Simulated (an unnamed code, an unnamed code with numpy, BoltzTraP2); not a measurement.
**NaCoO2: deformation potentials from strained cells**

What does a small strain do to the gap and valleys of NaCoO2? The cell was relaxed beforehand at this level; its volume lies 4.0 % under that of the starting entry.

Calculated with the unnamed code; DFT LDA, scalar-relativistic, plane waves, PAW.

Most raw output is cut from this account.

## (1) The structure

The structure is trigonal, space group R-3m (No. 166). Conventional cell: a = 2.858 Å, b = 2.858 Å, c = 15.065 Å, α = 90.00°, β = 90.00°, γ = 120.00°. Nearest to Na lie 6 O at 2.27 Å. Nearest to Co lie 6 O at 1.90 Å. Nearest to O lie 3 Co at 1.90 Å and 3 Na at 2.27 Å. Farther neighbours and most contacts between anions are not listed.

## (2) Tighter thresholds

The runs that follow take small differences, which need a base closer to rest than an ordinary relaxation gives.

input.yaml reads:

```yaml
crystal:
  lattice:
    - [1.4289570682, 0.8250089106, 5.0216045946]
    - [-1.4289570682, 0.8250089106, 5.0216045946]
    - [0.0, -1.6500173333, 5.0216046748]
  atoms:
    - { symbol: Na, position: [1.0, 0.0, 0.0] }
    - { symbol: Co, position: [0.5, 0.5, 0.5] }
    - { symbol: O, position: [0.2295984171, 0.2295984171, 0.2295984171] }
    - { symbol: O, position: [0.7704015829, 0.7704015829, 0.7704015829] }
kpoints:
  mp_grid: { grid: [12, 12, 12] }
hamiltonian:
  xc: lda
scf:
  occupations: { method: fixed }
output:
  forces: true
  stress: true
  eigenvalues: true
relax:
  adjacent_minimum: "off"
  f_tol: 0.001
  max_steps: 60
  cell: { stress_tol: 0.01 }
```

Run with:

```bash
> dft run input.yaml --threads 2 --pin off --max-ram 5120MiB --backend cpu --events-out ev --progress --plain --runs-dir out
```

It took 5.1 s on 2 threads of AMD EPYC 9R45, shared host; peak memory 0.5 GiB; 10 s of CPU time.

This run has no spin polarisation, although Co can carry a moment.

Little changed from the start: no atom moved by 0.005 Å and no cell edge by 0.1 %.

This step gave:

* free energy: -7640.5278 eV
* pressure: -0.001083 GPa
* energy per atom: -1910.1320 eV
* volume per atom: 8.880 Å³
* VBM k: 0.3333, 0.3333, -0.5
* CBM k: 0.25, 0.25, -0.5
* gap on the ground-state mesh: 0.8431 eV
* direct gap on the ground-state mesh: 0.9216 eV

## (3) Effective masses

The curvature is taken from levels at small steps around each extremum, in 13 directions and at two step lengths.

input.yaml reads:

```yaml
crystal:
  lattice:
    - [1.4288297105, 0.8249353807, 5.022300381]
    - [-1.4288297105, 0.8249353807, 5.022300381]
    - [0.0, -1.6498702733, 5.0223004612]
  atoms:
    - { symbol: Na, position: [1.0, 0.0, 0.0] }
    - { symbol: Co, position: [0.5, 0.5, 0.5] }
    - { symbol: O, position: [0.2296013451, 0.2296013451, 0.2296013451] }
    - { symbol: O, position: [0.7703986549, 0.7703986549, 0.7703986549] }
kpoints:
  mp_grid: { grid: [12, 12, 12] }
hamiltonian:
  xc: lda
scf:
  occupations: { method: gaussian, width: 0.01 }
  n_extra_bands: 10
output:
  eigenvalues: true
  eigenstates:
    kpoints:
      - [0.233628238, 0.233628238, -0.497549736]
      - [0.235447481, 0.231808996, -0.497549736]
      - [0.234678578, 0.234678578, -0.499650416]
      - [0.24002283, 0.24002283, -0.491155145]
      - [0.23565734, 0.233084542, -0.499035141]
      - [0.234171934, 0.231599137, -0.496064331]
      - [0.239436296, 0.236863498, -0.493028077]
      - [0.230392978, 0.22782018, -0.502071395]
      [... 151 more points cut here ...]
checkpoint:
  read: start.run
  write: ck
  compress: false
  write_wavefunctions: false
  write_every: 100000
```

Run time: 1.9 s. Hardware: 2 threads; peak memory 0.47 GiB; 3.6 s of CPU time.

Numbers from this step:

| Item | Value |
| --- | --- |
| gap | 0.8265 eV |
| least direct gap at the extrema | 0.9418 eV |

Principal masses from central differences at 0.008 and 0.03 1/Å; none where several bands meet, where no mass tensor could be fitted or where the gap at the point is too small for a parabola. Band extrema:

```tsv
band	point	k1	k2	k3	valleys in the zone	degeneracy	E - E_VBM (eV)	direct gap there (eV)	m1 (m_e)	m2 (m_e)	m3 (m_e)	DOS mass of one valley (m_e)	conductivity mass (m_e)	non-parabolicity (1/eV)
conduction	(0.23,0.23,0.5)	0.2336	0.2336	-0.4975	6	1	0.8265	0.9418	0.667	1.36	1.71	1.16	1.06	-
valence	(0.38,0.38,0.54)	0.3845	0.3845	-0.4597	6	1	0	1.298	2.14	5.3	10.6	4.93	4	-
valence	Γ-S_0 0.73	0	0.2499	-0.25	6	1	-0.2199	1.461	1.89	3.42	7.41	3.64	3.14	-
```

The refined gap is 0.827 eV, 17 meV under the value on the ground-state mesh, which misses an extremum.

## (4) Strained cell: uniform, +0.5 %

Uniform scaling of the cell gives the volume potentials and the stiffness against it.

The cell differs from the one that the last finished run ended in (a 5.286 → 5.313 Å, b 5.286 → 5.313 Å, c 5.286 → 5.313 Å).

input.yaml reads:

```yaml
crystal:
  lattice:
    - [1.4359738591, 0.8290600576, 5.0474118829]
    - [-1.4359738591, 0.8290600576, 5.0474118829]
    - [0.0, -1.6581196246, 5.0474119635]
  atoms:
    - { symbol: Na, position: [1.0, 0.0, 0.0] }
    - { symbol: Co, position: [0.5, 0.5, 0.5] }
    - { symbol: O, position: [0.2296013451, 0.2296013451, 0.2296013451] }
    - { symbol: O, position: [0.7703986549, 0.7703986549, 0.7703986549] }
kpoints:
  mp_grid: { grid: [9, 9, 9] }
hamiltonian:
  xc: lda
scf:
  occupations: { method: gaussian, width: 0.01 }
  n_extra_bands: 7
output:
  forces: true
  stress: true
  eigenvalues: true
  eigenstates:
    kpoints:
      - [-0.233628238, -0.233628238, 0.497549736]
      - [-0.233628238, 0.497549736, -0.233628238]
      - [0.497549736, -0.233628238, -0.233628238]
      - [-0.384508324, -0.384508324, 0.459670434]
      - [-0.384508324, 0.459670434, -0.384508324]
      - [0.459670434, -0.384508324, -0.384508324]
  write_potential: true
  volumetric_format: npy
relax:
  adjacent_minimum: "off"
  f_tol: 0.002
  max_steps: 30
```

It took 3 s on 2 threads; peak memory 0.44 GiB.

The steps of the relaxation:

```tsv
step	energy less that of the first step (eV)	largest force component (eV/Å)
1	0.0000	0.1365
2	-0.0007	0.0717
3	-0.0009	0.0003
4	-0.0009	0.0004
```

The run keeps the 12 symmetry operations that it works with, so distortions that break them were not tested.

Final coordinates:

```xyz
4
Lattice="1.4360 0.8291 5.0474 -1.4360 0.8291 5.0474 0.0000 -1.6581 5.0474" Properties=species:S:1:pos:R:3 pbc="T T T"
Na    1.4360    0.8291    5.0474
Co    0.0000    0.0000    7.5711
O     0.0000    0.0000    3.4700
O     0.0000    0.0000   11.6723
```

From the run's Fermi level; bands 1 to 19 are filled. Levels at the listed points:

```tsv
k1	k2	k3	band 17 (eV)	band 18 (eV)	band 19 (eV)	band 20 (eV)	band 21 (eV)	band 22 (eV)
-0.2336	-0.2336	0.4975	-1.475	-1.009	-0.5602	0.3582	1.303	6
-0.2336	0.4975	-0.2336	-1.475	-1.009	-0.5602	0.3582	1.303	6
0.4975	-0.2336	-0.2336	-1.475	-1.009	-0.5602	0.3582	1.303	6
-0.3845	-0.3845	0.4597	-1.528	-1.25	-0.4379	0.8386	1.417	5.407
-0.3845	0.4597	-0.3845	-1.528	-1.25	-0.4379	0.8386	1.417	5.407
0.4597	-0.3845	-0.3845	-1.528	-1.25	-0.4379	0.8386	1.417	5.407
```

The pressure is -2.50 GPa.

First to last step the energy falls by 0.001 eV; the largest move, 0.007 Å, is that of O3 and 1 other atom alike.

## (5) Strained cell: uniform, -0.5 %

The same strain reversed: the difference of the two runs gives the linear term.

The cell differs from the one that the last finished run ended in (a 5.313 → 5.260 Å, b 5.313 → 5.260 Å, c 5.313 → 5.260 Å).

input.yaml: that of step 4 with these lines changed.

```diff
@@ -2,5 +2,5 @@
   lattice:
-    - [1.4359738591, 0.8290600576, 5.0474118829]
-    - [-1.4359738591, 0.8290600576, 5.0474118829]
-    - [0.0, -1.6581196246, 5.0474119635]
+    - [1.421685562, 0.8208107038, 4.9971888791]
+    - [-1.421685562, 0.8208107038, 4.9971888791]
+    - [0.0, -1.6416209219, 4.9971889589]
   atoms:
```

Elapsed: 2.8 s, on 2 threads; peak memory 0.44 GiB; 5.2 s of CPU time.

Step by step:

```tsv
step	energy less that of the first step (eV)	largest force component (eV/Å)
1	0.0000	0.1438
2	-0.0007	0.0771
3	-0.0010	0.0005
4	-0.0010	0.0006
```

The run keeps the 12 symmetry operations that it works with, so distortions that break them were not tested.

Final coordinates:

```xyz
4
Lattice="1.4217 0.8208 4.9972 -1.4217 0.8208 4.9972 0.0000 -1.6416 4.9972" Properties=species:S:1:pos:R:3 pbc="T T T"
Na    1.4217    0.8208    4.9972
Co    0.0000    0.0000    7.4958
O     0.0000    0.0000    3.4487
O     0.0000    0.0000   11.5429
```

From the run's Fermi level; bands 1 to 19 are filled. Levels at the listed points:

```tsv
k1	k2	k3	band 17 (eV)	band 18 (eV)	band 19 (eV)	band 20 (eV)	band 21 (eV)	band 22 (eV)
-0.2336	-0.2336	0.4975	-1.55	-1.032	-0.57	0.3958	1.32	6.291
-0.2336	0.4975	-0.2336	-1.55	-1.032	-0.57	0.3958	1.32	6.291
0.4975	-0.2336	-0.2336	-1.55	-1.032	-0.57	0.3958	1.32	6.291
-0.3845	-0.3845	0.4597	-1.587	-1.287	-0.4619	0.859	1.435	5.701
-0.3845	0.4597	-0.3845	-1.587	-1.287	-0.4619	0.859	1.435	5.701
0.4597	-0.3845	-0.3845	-1.587	-1.287	-0.4619	0.859	1.435	5.701
```

The pressure is 2.69 GPa.

First to last step the energy falls by 0.001 eV; the largest move, 0.007 Å, is that of O3 and 1 other atom alike.

## (6) Strained cell: along x, +0.5 %

A stretch along x gives the potentials and stresses for that axis.

input.yaml: that of step 5 with these lines changed.

```diff
@@ -2,5 +2,5 @@
   lattice:
-    - [1.421685562, 0.8208107038, 4.9971888791]
-    - [-1.421685562, 0.8208107038, 4.9971888791]
-    - [0.0, -1.6416209219, 4.9971889589]
+    - [1.4359738591, 0.8249353807, 5.022300381]
+    - [-1.4359738591, 0.8249353807, 5.022300381]
+    - [0.0, -1.6498702733, 5.0223004612]
   atoms:
```

The job ended after 6 s (2 threads; peak memory 0.52 GiB).

No atom moved by 0.005 Å in the relaxation.

From the run's Fermi level; bands 1 to 19 are filled. Levels at the listed points:

```tsv
k1	k2	k3	band 17 (eV)	band 18 (eV)	band 19 (eV)	band 20 (eV)	band 21 (eV)	band 22 (eV)
-0.2336	-0.2336	0.4975	-1.49	-1.018	-0.5599	0.3805	1.302	6.12
-0.2336	0.4975	-0.2336	-1.497	-1.018	-0.5659	0.3654	1.312	6.112
0.4975	-0.2336	-0.2336	-1.497	-1.018	-0.5659	0.3654	1.312	6.112
-0.3845	-0.3845	0.4597	-1.539	-1.266	-0.4429	0.8542	1.417	5.526
-0.3845	0.4597	-0.3845	-1.548	-1.26	-0.4439	0.8441	1.427	5.524
0.4597	-0.3845	-0.3845	-1.548	-1.26	-0.4439	0.8441	1.427	5.524
```

## (7) Strained cell: along x, -0.5 %

The opposite sign, so that central differences cancel the even orders.

input.yaml: that of step 6 with these lines changed.

```diff
@@ -2,4 +2,4 @@
   lattice:
-    - [1.4359738591, 0.8249353807, 5.022300381]
-    - [-1.4359738591, 0.8249353807, 5.022300381]
+    - [1.421685562, 0.8249353807, 5.022300381]
+    - [-1.421685562, 0.8249353807, 5.022300381]
     - [0.0, -1.6498702733, 5.0223004612]
```

The job ended after 6 s (2 threads; peak memory 0.51 GiB; 12 s of CPU time).

Hardly anything moved in the relaxation; the energy changed by under 0.2 meV an atom.

From the run's Fermi level; bands 1 to 19 are filled. Levels at the listed points:

```tsv
k1	k2	k3	band 17 (eV)	band 18 (eV)	band 19 (eV)	band 20 (eV)	band 21 (eV)	band 22 (eV)
-0.2336	-0.2336	0.4975	-1.529	-1.016	-0.5641	0.379	1.326	6.176
-0.2336	0.4975	-0.2336	-1.522	-1.017	-0.558	0.3941	1.317	6.183
0.4975	-0.2336	-0.2336	-1.522	-1.017	-0.558	0.3941	1.317	6.183
-0.3845	-0.3845	0.4597	-1.57	-1.264	-0.4506	0.8489	1.44	5.585
-0.3845	0.4597	-0.3845	-1.56	-1.27	-0.4496	0.859	1.431	5.588
0.4597	-0.3845	-0.3845	-1.56	-1.27	-0.4496	0.859	1.431	5.588
```

## (8) Strained cell: along z, +0.5 %

A stretch along z gives the potentials and stresses for that axis.

input.yaml: that of step 7 with these lines changed.

```diff
@@ -2,5 +2,5 @@
   lattice:
-    - [1.421685562, 0.8249353807, 5.022300381]
-    - [-1.421685562, 0.8249353807, 5.022300381]
-    - [0.0, -1.6498702733, 5.0223004612]
+    - [1.4288297105, 0.8249353807, 5.0474118829]
+    - [-1.4288297105, 0.8249353807, 5.0474118829]
+    - [0.0, -1.6498702733, 5.0474119635]
   atoms:
```

Run time: 2.7 s. Hardware: 2 threads; peak memory 0.44 GiB; 5.1 s of CPU time.

From the run's Fermi level; bands 1 to 19 are filled. Levels at the listed points:

```tsv
k1	k2	k3	band 17 (eV)	band 18 (eV)	band 19 (eV)	band 20 (eV)	band 21 (eV)	band 22 (eV)
-0.2336	-0.2336	0.4975	-1.506	-1.01	-0.5583	0.3746	1.313	6.062
-0.2336	0.4975	-0.2336	-1.506	-1.01	-0.5583	0.3746	1.313	6.062
0.4975	-0.2336	-0.2336	-1.506	-1.01	-0.5583	0.3746	1.313	6.062
-0.3845	-0.3845	0.4597	-1.547	-1.258	-0.4461	0.8447	1.426	5.466
-0.3845	0.4597	-0.3845	-1.547	-1.258	-0.4461	0.8447	1.426	5.466
0.4597	-0.3845	-0.3845	-1.547	-1.258	-0.4461	0.8447	1.426	5.466
```

## (9) Strained cell: along z, -0.5 %

input.yaml: that of step 8 with these lines changed.

```diff
@@ -2,5 +2,5 @@
   lattice:
-    - [1.4288297105, 0.8249353807, 5.0474118829]
-    - [-1.4288297105, 0.8249353807, 5.0474118829]
-    - [0.0, -1.6498702733, 5.0474119635]
+    - [1.4288297105, 0.8249353807, 4.9971888791]
+    - [-1.4288297105, 0.8249353807, 4.9971888791]
+    - [0.0, -1.6498702733, 4.9971889589]
   atoms:
```

The job ended after 2.7 s (2 threads; peak memory 0.44 GiB).

From the run's Fermi level; bands 1 to 19 are filled. Levels at the listed points:

```tsv
k1	k2	k3	band 17 (eV)	band 18 (eV)	band 19 (eV)	band 20 (eV)	band 21 (eV)	band 22 (eV)
-0.2336	-0.2336	0.4975	-1.518	-1.031	-0.5717	0.379	1.311	6.226
-0.2336	0.4975	-0.2336	-1.518	-1.031	-0.5717	0.379	1.311	6.226
0.4975	-0.2336	-0.2336	-1.518	-1.031	-0.5717	0.379	1.311	6.226
-0.3845	-0.3845	0.4597	-1.567	-1.279	-0.4533	0.8527	1.427	5.639
-0.3845	0.4597	-0.3845	-1.567	-1.279	-0.4533	0.8527	1.427	5.639
0.4597	-0.3845	-0.3845	-1.567	-1.279	-0.4533	0.8527	1.427	5.639
```

## (10) Deformation potentials

Levels of different cells share no zero. Differences between bands need none; single edges are taken against a deep semicore band.

This step: DFT LDA, scalar-relativistic, plane waves, PAW (unnamed code with numpy post-processing).

Numbers from this step:

```
modulus for uniform scaling (Voigt)     : 172.9 GPa
conduction volume potential             : -2.789 eV, from the deepest semicore band
valence volume potential                : -0.734 eV, from the deepest semicore band
longitudinal constants                  : 368.2, 368.2, 244.6 GPa, along x, y and z of the run's Cartesian frame, ions relaxed
effective acoustic potentials           : 2.87, 0.87 eV, electrons and holes, as the scattering model takes them: the volume part, with a shear part where a uniaxial potential or b and d were obtained; below cubic symmetry the r.m.s. over the strain directions that were run, each counted once
bulk modulus                            : 165.6 GPa
volume deformation potential of the gap : -2.055 eV, dE_gap/dlnV
pressure coefficient of the gap         : 11.2 meV/GPa
```

Central differences at +-0.005; hydro per unit volume strain; mean over a degenerate set; potential at the nuclei: smooth potential under a Gaussian of 0.2 Å, mean over atoms; neither reference gives absolute potentials. Deformation, by row:

```tsv
strain	band	point	kx (Å⁻¹)	ky (Å⁻¹)	kz (Å⁻¹)	dE/d(strain), from the electrostatic potential at the nuclei (eV)	the same from the deepest semicore band (eV)	lowest branch less the mean (eV)	highest branch less the mean (eV)
hydro	conduction	(0.23,0.23,0.5)	0	0.683	-0.404	-	-2.789	-	-
hydro	valence	(0.38,0.38,0.54)	0	0.396	-0.546	-	-0.734	-	-
xx	conduction	(0.23,0.23,0.5)	0	0.683	-0.404	-	-1.028	-	-
xx	conduction	(0.23,0.23,0.5)	0.591	-0.341	-0.404	-	-4.058	-	-
xx	valence	(0.38,0.38,0.54)	0	0.396	-0.546	-	-0.409	-	-
xx	valence	(0.38,0.38,0.54)	0.343	-0.198	-0.546	-	-0.619	-	-
zz	conduction	(0.23,0.23,0.5)	0	0.683	-0.404	-	-2.26	-	-
zz	valence	(0.38,0.38,0.54)	0	0.396	-0.546	-	-1.093	-	-
```

One per cent more volume, by uniform scaling, moves the gap of 0.83 eV by -21 meV.

## (11) What came out

| Quantity | Value |
| --- | --- |
| modulus for uniform scaling (Voigt) | 172.9 GPa |
| conduction volume potential | -2.789 eV, from the deepest semicore band |
| valence volume potential | -0.734 eV, from the deepest semicore band |
| longitudinal constants | 368.2, 368.2, 244.6 GPa, along x, y and z of the run's Cartesian frame, ions relaxed |
| effective acoustic potentials | 2.87, 0.87 eV, electrons and holes, as the scattering model takes them: the volume part, with a shear part where a uniaxial potential or b and d were obtained; below cubic symmetry the r.m.s. over the strain directions that were run, each counted once |
| bulk modulus | 165.6 GPa |
| volume deformation potential of the gap | -2.055 eV, dE_gap/dlnV |
| pressure coefficient of the gap | 11.2 meV/GPa |

What this shows: The gap changes by -2.06 eV per unit of uniform volume strain, and by 11 meV per GPa of hydrostatic pressure. Uniform shrinking of the cell opens the gap. Differences between bands need no reference. Shifts of a single edge depend on the reference, and the one used here is not absolute. The run has no spin, although the cell holds d or f elements that can carry moments. Heavy hole masses rest on level differences of a few meV, which the changing plane-wave count disturbs at this cutoff; they can be off by a quarter. Below cubic symmetry pressure strains the axes unequally, so the pressure coefficient is built from the potentials along the axes and differs from −a/B.

[Launcher and loader lines and one remark on files are left out of these logs.]

[Logs are printed without paths, hosts, clocks, repeated set-up lines and the standing remarks that a program may print on its own settings, such as how far it seeks lower states.]

[Hosts, paths, dates, database ids (printed as entryN), source tags and the programs' standing remarks are cut or masked in the printed files.]
